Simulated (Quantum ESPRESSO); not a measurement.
# SrHfO3: band edges, effective masses and transport, part 2 of 6

How do electrons and holes move in SrHfO3? Find the band edges, their curvature and the transport coefficients against doping.

Quantum ESPRESSO 7.5; DFT PBEsol, scalar-relativistic, plane waves, GBRV ultrasoft pseudopotentials.

So far, gap on the ground-state mesh (eV): step 2 (a first look on a coarse mesh) 3.68.

**3. Relaxing the structure**

Gaps and masses hang on the geometry, which is therefore relaxed at this level first.

Input file relax.in:

```
 &control
    calculation='vc-relax',
    prefix='x',
    outdir='./tmp',
    pseudo_dir='./pseudo',
    tprnfor=.true.,
    tstress=.true.,
    forc_conv_thr=2.0d-05,
    etot_conv_thr=1.0d-07,
    nstep=40,
 /
 &system
    ibrav=0,
    nat=5,
    ntyp=3,
    ecutwfc=45.0,
    ecutrho=270.0,
    occupations='fixed',
    nbnd=22,
 /
 &electrons
    conv_thr=1.0d-11,
    mixing_beta=0.7,
    electron_maxstep=100,
 /
 &ions
 /
 &cell
    press_conv_thr=0.1,
 /
ATOMIC_SPECIES
 Sr     87.6200  Sr.upf
 Hf    178.4900  Hf.upf
 O      15.9990  O.upf
CELL_PARAMETERS angstrom
     4.138109000    0.000000000    0.000000000
     0.000000000    4.138109000    0.000000000
     0.000000000    0.000000000    4.146736000
ATOMIC_POSITIONS crystal
 Sr     0.500000000   0.500000000   0.514816000
 Hf     0.000000000   0.000000000   0.992819000
 O      0.500000000   0.000000000   0.975217000
 O      0.000000000   0.500000000   0.975217000
 O      0.000000000   0.000000000   0.485932000
K_POINTS automatic
 6 6 6 0 0 0
```

Run with:

```sh
OMP_NUM_THREADS=1 mpirun -n 4 pw.x -nk 4 -in relax.in > relax.out
```

Output:

```text
[banner, memory and clock lines left out]
Program PWSCF v.7.5

     Message from routine setup:
     using ibrav=0 with symmetry is DISCOURAGED, use correct ibrav instead

     G-vector sticks info

     bravais-lattice index     =            0
     lattice parameter (alat)  =       7.8199  a.u.
     unit-cell volume          =     479.1890 (a.u.)^3
     number of atoms/cell      =            5
     number of atomic types    =            3
     number of electrons       =        40.00
     number of Kohn-Sham states=           22
     kinetic-energy cutoff     =      45.0000  Ry
     charge density cutoff     =     270.0000  Ry
     scf convergence threshold =      1.0E-11
     mixing beta               =       0.7000
     number of iterations used =            8  plain     mixing
     energy convergence thresh.=      1.0E-07
     force convergence thresh. =      2.0E-05
     press convergence thresh. =      1.0E-01
     Exchange-correlation= SLA  PW   PSX  PSC
                           (   1   4  10   8   0   0   0)
     nstep                     =           40

     celldm(1)=   7.819893  celldm(2)=   0.000000  celldm(3)=   0.000000
     celldm(4)=   0.000000  celldm(5)=   0.000000  celldm(6)=   0.000000

     crystal axes: (cart. coord. in units of alat)
               a(1) = (   1.000000   0.000000   0.000000 )
               a(2) = (   0.000000   1.000000   0.000000 )
               a(3) = (   0.000000   0.000000   1.002085 )

     reciprocal axes: (cart. coord. in units 2 pi/alat)
               b(1) = (  1.000000  0.000000  0.000000 )
               b(2) = (  0.000000  1.000000  0.000000 )
               b(3) = (  0.000000  0.000000  0.997920 )

     PseudoPot. # 1 for Sr read from file:
     ./pseudo/Sr.upf
     Pseudo is Ultrasoft + core correction, Zval = 10.0
     Using radial grid of  883 points,  6 beta functions with:
                l(1) =   0
                l(2) =   0
                l(3) =   1
                l(4) =   1
                l(5) =   2
                l(6) =   2
     Q(r) pseudized with  6 coefficients,  rinner =    1.400   1.400   1.400
                                                       1.400   1.400

     PseudoPot. # 2 for Hf read from file:
     ./pseudo/Hf.upf
     Pseudo is Ultrasoft + core correction, Zval = 12.0
     Using radial grid of  921 points,  8 beta functions with:
                l(1) =   0
                l(2) =   0
                l(3) =   0
                l(4) =   1
                l(5) =   1
                l(6) =   2
                l(7) =   2
                l(8) =   3
     Q(r) pseudized with  6 coefficients,  rinner =    1.200   1.200   1.200
                                                       1.200   1.200   1.200
                                                       1.200

     PseudoPot. # 3 for O  read from file:
     ./pseudo/O.upf
     Pseudo is Ultrasoft + core correction, Zval =  6.0
     Using radial grid of  737 points,  5 beta functions with:
                l(1) =   0
                l(2) =   0
[...]
Q(r) pseudized with  8 coefficients,  rinner =    0.900   0.900   0.900
                                                       0.900   0.900

     atomic species   valence    mass     pseudopotential
     Sr               10.00    87.62000     Sr( 1.00)
     Hf               12.00   178.49000     Hf( 1.00)
     O                 6.00    15.99900     O ( 1.00)

      8 Sym. Ops. (no inversion) found

   Cartesian axes

     site n.     atom                  positions (alat units)
         1        Sr     tau(   1) = (   0.5000000   0.5000000   0.5158893  )
         2        Hf     tau(   2) = (   0.0000000   0.0000000   0.9948888  )
         3        O      tau(   3) = (   0.5000000   0.0000000   0.9772501  )
         4        O      tau(   4) = (   0.0000000   0.5000000   0.9772501  )
         5        O      tau(   5) = (   0.0000000   0.0000000   0.4869451  )

     number of k points=    40
                       cart. coord. in units 2pi/alat
        k(    1) = (   0.0000000   0.0000000   0.0000000), wk =   0.0092593
        k(    2) = (   0.0000000   0.0000000   0.1663199), wk =   0.0185185
        k(    3) = (   0.0000000   0.0000000   0.3326399), wk =   0.0185185
        k(    4) = (   0.0000000   0.0000000  -0.4989598), wk =   0.0092593
        k(    5) = (   0.0000000   0.1666667   0.0000000), wk =   0.0370370
        k(    6) = (   0.0000000   0.1666667   0.1663199), wk =   0.0740741
        k(    7) = (   0.0000000   0.1666667   0.3326399), wk =   0.0740741
        k(    8) = (   0.0000000   0.1666667  -0.4989598), wk =   0.0370370
        k(    9) = (   0.0000000   0.3333333   0.0000000), wk =   0.0370370
        k(   10) = (   0.0000000   0.3333333   0.1663199), wk =   0.0740741
        k(   11) = (   0.0000000   0.3333333   0.3326399), wk =   0.0740741
        k(   12) = (   0.0000000   0.3333333  -0.4989598), wk =   0.0370370
        k(   13) = (   0.0000000  -0.5000000   0.0000000), wk =   0.0185185
        k(   14) = (   0.0000000  -0.5000000   0.1663199), wk =   0.0370370
        k(   15) = (   0.0000000  -0.5000000   0.3326399), wk =   0.0370370
        k(   16) = (   0.0000000  -0.5000000  -0.4989598), wk =   0.0185185
[...]
Dense  grid:    35889 G-vectors     FFT dimensions: (  45,  45,  45)

     Smooth grid:    19549 G-vectors     FFT dimensions: (  36,  36,  36)

     Check: negative core charge=   -0.000002

     Initial potential from superposition of free atoms

     starting charge      37.9692, renormalised to      40.0000

     negative rho (up, down):  1.798E-01 0.000E+00
     Starting wfcs are   38 randomized atomic wfcs

     per-process dynamical memory:    64.2 Mb

     Self-consistent Calculation

     iteration #  1     ecut=    45.00 Ry     beta= 0.70
     Davidson diagonalization with overlap
     ethr =  1.00E-02,  avg # of iterations =  2.0

     negative rho (up, down):  1.740E-01 0.000E+00

     total energy              =    -325.55409135 Ry
     estimated scf accuracy    <       1.31579207 Ry

     iteration #  2     ecut=    45.00 Ry     beta= 0.70
     Davidson diagonalization with overlap
     ethr =  3.29E-03,  avg # of iterations =  3.8

     negative rho (up, down):  1.770E-01 0.000E+00

     total energy              =    -325.77602729 Ry
     estimated scf accuracy    <       1.54595275 Ry

     iteration #  3     ecut=    45.00 Ry     beta= 0.70
     Davidson diagonalization with overlap
     ethr =  3.29E-03,  avg # of iterations =  2.4

     negative rho (up, down):  1.802E-01 0.000E+00

     total energy              =    -326.08280441 Ry
[...]
k(   39) = (  -0.5052217  -0.5052217   0.3349855), wk =   0.0185185
        k(   40) = (  -0.5052217  -0.5052217  -0.5024783), wk =   0.0092593

     Dense  grid:    34921 G-vectors     FFT dimensions: (  45,  45,  45)

     Smooth grid:    19037 G-vectors     FFT dimensions: (  36,  36,  36)

     Check: negative core charge=   -0.000002

     Initial potential from superposition of free atoms

     starting charge      37.9692, renormalised to      40.0000

[...]
Starting wfcs are   38 randomized atomic wfcs

     per-process dynamical memory:    84.1 Mb

     Self-consistent Calculation

[...]
total energy              =    -326.09394343 Ry
[...]
iteration #  9     ecut=    45.00 Ry     beta= 0.70
     Davidson diagonalization with overlap
     ethr =  2.59E-08,  avg # of iterations =  2.0

[...]
total energy              =    -326.09394426 Ry
     estimated scf accuracy    <       0.00000137 Ry

     iteration # 10     ecut=    45.00 Ry     beta= 0.70
     Davidson diagonalization with overlap
     ethr =  3.43E-09,  avg # of iterations =  3.8

[...]
total energy              =    -326.09394461 Ry
     estimated scf accuracy    <       0.00000003 Ry

     iteration # 11     ecut=    45.00 Ry     beta= 0.70
     Davidson diagonalization with overlap
     ethr =  7.68E-11,  avg # of iterations =  4.0

     negative rho (up, down):  1.821E-01 0.000E+00

     total energy              =    -326.09394463 Ry
     estimated scf accuracy    <          2.4E-09 Ry

     iteration # 12     ecut=    45.00 Ry     beta= 0.70
     Davidson diagonalization with overlap
     ethr =  5.99E-12,  avg # of iterations =  2.7

     negative rho (up, down):  1.821E-01 0.000E+00

     total energy              =    -326.09394463 Ry
     estimated scf accuracy    <          2.0E-09 Ry

     iteration # 13     ecut=    45.00 Ry     beta= 0.70
     Davidson diagonalization with overlap
     ethr =  5.06E-12,  avg # of iterations =  2.0

     negative rho (up, down):  1.821E-01 0.000E+00

     total energy              =    -326.09394463 Ry
     estimated scf accuracy    <          1.4E-10 Ry

     iteration # 14     ecut=    45.00 Ry     beta= 0.70
     Davidson diagonalization with overlap
     ethr =  3.41E-13,  avg # of iterations =  4.0

     negative rho (up, down):  1.821E-01 0.000E+00

     total energy              =    -326.09394463 Ry
     estimated scf accuracy    <          2.1E-11 Ry

     iteration # 15     ecut=    45.00 Ry     beta= 0.70
     Davidson diagonalization with overlap
     ethr =  1.00E-13,  avg # of iterations =  2.0

     negative rho (up, down):  1.821E-01 0.000E+00

     total energy              =    -326.09394463 Ry
     estimated scf accuracy    <          1.6E-13 Ry

     iteration # 16     ecut=    45.00 Ry     beta= 0.70
     Davidson diagonalization with overlap
     ethr =  1.00E-13,  avg # of iterations =  1.0

     negative rho (up, down):  1.821E-01 0.000E+00

     End of self-consistent calculation

[...]
k = 0.0000 0.0000-0.5025 (  2392 PWs)   bands (ev):

[...]
k = 0.0000 0.1684-0.5025 (  2380 PWs)   bands (ev):

[...]
k = 0.0000 0.3368-0.5025 (  2376 PWs)   bands (ev):

[...]
k = 0.0000-0.5052 0.1675 (  2374 PWs)   bands (ev):

[...]
k = 0.0000-0.5052 0.3350 (  2380 PWs)   bands (ev):

[...]
k = 0.0000-0.5052-0.5025 (  2372 PWs)   bands (ev):

[...]
k = 0.1684 0.1684 0.1675 (  2370 PWs)   bands (ev):

[...]
k = 0.1684 0.1684 0.3350 (  2373 PWs)   bands (ev):

[...]
k = 0.1684 0.1684-0.5025 (  2374 PWs)   bands (ev):

[...]
k = 0.1684 0.3368 0.0000 (  2377 PWs)   bands (ev):

[...]
k = 0.1684 0.3368 0.1675 (  2376 PWs)   bands (ev):

[...]
k = 0.1684 0.3368 0.3350 (  2368 PWs)   bands (ev):

[...]
k = 0.1684 0.3368-0.5025 (  2370 PWs)   bands (ev):

[...]
k = 0.1684-0.5052 0.0000 (  2374 PWs)   bands (ev):

[...]
k = 0.1684-0.5052 0.1675 (  2382 PWs)   bands (ev):

[...]
k = 0.1684-0.5052 0.3350 (  2368 PWs)   bands (ev):

[...]
k = 0.1684-0.5052-0.5025 (  2372 PWs)   bands (ev):

[...]
k = 0.3368 0.3368 0.0000 (  2386 PWs)   bands (ev):

[...]
k = 0.3368 0.3368 0.1675 (  2372 PWs)   bands (ev):

[...]
k = 0.3368 0.3368 0.3350 (  2371 PWs)   bands (ev):

[...]
k = 0.3368 0.3368-0.5025 (  2380 PWs)   bands (ev):

[...]
k = 0.3368-0.5052 0.0000 (  2380 PWs)   bands (ev):

[...]
k = 0.3368-0.5052 0.1675 (  2376 PWs)   bands (ev):

[...]
k = 0.3368-0.5052 0.3350 (  2382 PWs)   bands (ev):

[...]
k = 0.3368-0.5052-0.5025 (  2372 PWs)   bands (ev):

[...]
6.1894   8.9857   9.0469   9.3059  15.5577  15.8153

          k =-0.5052-0.5052 0.0000 (  2400 PWs)   bands (ev):

   -50.2060 -23.6875 -19.2468 -19.2468 -19.0669  -7.0025  -6.6079  -6.6079
    -5.6732  -5.1295  -5.1295   4.9370   5.0872   5.3718   6.8601   6.8601
     7.9006   7.9006   8.4251   9.1911  15.8241  15.8241

          k =-0.5052-0.5052 0.1675 (  2364 PWs)   bands (ev):

   -50.2059 -23.6852 -19.2449 -19.2449 -19.1061  -6.7529  -6.5432  -6.5432
    -5.7283  -5.2194  -5.2194   4.9432   5.2566   5.3760   6.4581   6.4581
     7.5336   8.3987   8.3987   9.2074  15.8952  15.8952

          k =-0.5052-0.5052 0.3350 (  2376 PWs)   bands (ev):

   -50.2057 -23.6807 -19.2415 -19.2415 -19.1829  -6.3794  -6.3794  -6.2101
    -5.8356  -5.4330  -5.4330   4.9159   5.3842   5.6024   6.0062   6.0062
     6.0367   9.0484   9.0484   9.2403  15.7840  15.7840

          k =-0.5052-0.5052-0.5025 (  2344 PWs)   bands (ev):

   -50.2055 -23.6784 -19.2396 -19.2396 -19.2203  -6.2621  -6.2621  -5.9105
    -5.8878  -5.5750  -5.5750   4.7914   5.3884   5.4615   5.7796   5.8411
     5.8411   9.2570   9.3165   9.3165  15.5962  15.5962

     highest occupied, lowest unoccupied level (ev):     9.3165   13.0625

!    total energy              =    -326.09394463 Ry
     estimated scf accuracy    <          9.2E-15 Ry

     The total energy is the sum of the following terms:
     one-electron contribution =     -61.38303555 Ry
     hartree contribution      =      52.55912595 Ry
     xc contribution           =    -115.39764420 Ry
     ewald contribution        =    -201.87239083 Ry

     convergence has been achieved in  16 iterations

     negative rho (up, down):  1.821E-01 0.000E+00

     Forces acting on atoms (cartesian axes, Ry/au):

     atom    1 type  1   force =     0.00000000    0.00000000    0.00000245
     atom    2 type  2   force =     0.00000000    0.00000000   -0.00000171
     atom    3 type  3   force =     0.00000000    0.00000000    0.00000252
     atom    4 type  3   force =     0.00000000    0.00000000    0.00000252
     atom    5 type  3   force =     0.00000000    0.00000000   -0.00000579

     Total force =     0.000007     Total SCF correction =     0.000000

     Computing stress (Cartesian axis) and pressure

     negative rho (up, down):  1.821E-01 0.000E+00
          total   stress  (Ry/bohr**3)                   (kbar)     P=        0.16
   0.00000119   0.00000000   0.00000000            0.18        0.00        0.00
   0.00000000   0.00000119   0.00000000            0.00        0.18        0.00
   0.00000000   0.00000000   0.00000094            0.00        0.00        0.14

     XML data file, charge density, pseudopotentials, collected wavefunctions
```

Wall time 4.1 min (4 MPI ranks of Arm Neoverse V1, shared host); peak memory 0.17 GiB.

Step by step:

```tsv
step	energy less that of the first step (eV)	largest force (eV/Å)	volume (Å³)
1	0.0000	0.0533	71.01
2	-0.0299	0.0446	69.31
3	-0.0308	0.0291	68.96
4	-0.0309	0.0216	68.97
5	-0.0309	0.0178	68.97
6	-0.0310	0.0177	68.98
7	-0.0310	0.0235	68.98
8	-0.0311	0.0310	68.98
9	-0.0311	0.0383	68.99
10	-0.0312	0.0437	68.99
11	-0.0314	0.0462	69.00
12	-0.0316	0.0530	69.01
13	-0.0319	0.0546	69.03
14	-0.0320	0.0350	69.05
15	-0.0321	0.0132	69.06
16	-0.0321	0.0077	69.06
17	-0.0321	0.0006	69.06
18	-0.0321	0.0001	69.06
19	-0.0297	0.0001	69.06
```

```tsv
conventional cell, symmetrised	before	after	change
a (Å)	4.138	4.095	-1.0 %
b (Å)	4.138	4.095	-1.0 %
c (Å)	4.147	4.118	-0.7 %
volume (Å³/atom)	14.20	13.81	-2.7 %
```

The atoms that moved most (Å, as changes of fractional coordinates times the final cell):

```tsv
atom	dx	dy	dz	length
Sr1	0.000	0.000	0.054	0.054
O3	0.000	0.000	-0.032	0.032
O4	0.000	0.000	-0.032	0.032
Hf2	0.000	0.000	0.011	0.011
```

This step gave:

- free energy: -4436.7341 eV
- energy per atom: -887.3468 eV
- volume per atom: 13.81 Å³
- pressure: 0.01667 GPa
- gap on the ground-state mesh: 3.746 eV

The relaxation ends with a largest force of 1.5e-4 eV/Å.

[end of part 2 of 6]

[Launcher and loader lines and one remark on files are left out of these logs.]

[Logs are printed without paths, hosts, clocks, repeated set-up lines and the standing remarks that a program may print on its own settings, such as how far it seeks lower states.]

[Hosts, paths, dates, database ids (printed as entryN), source tags and the programs' standing remarks are cut or masked in the printed files.]
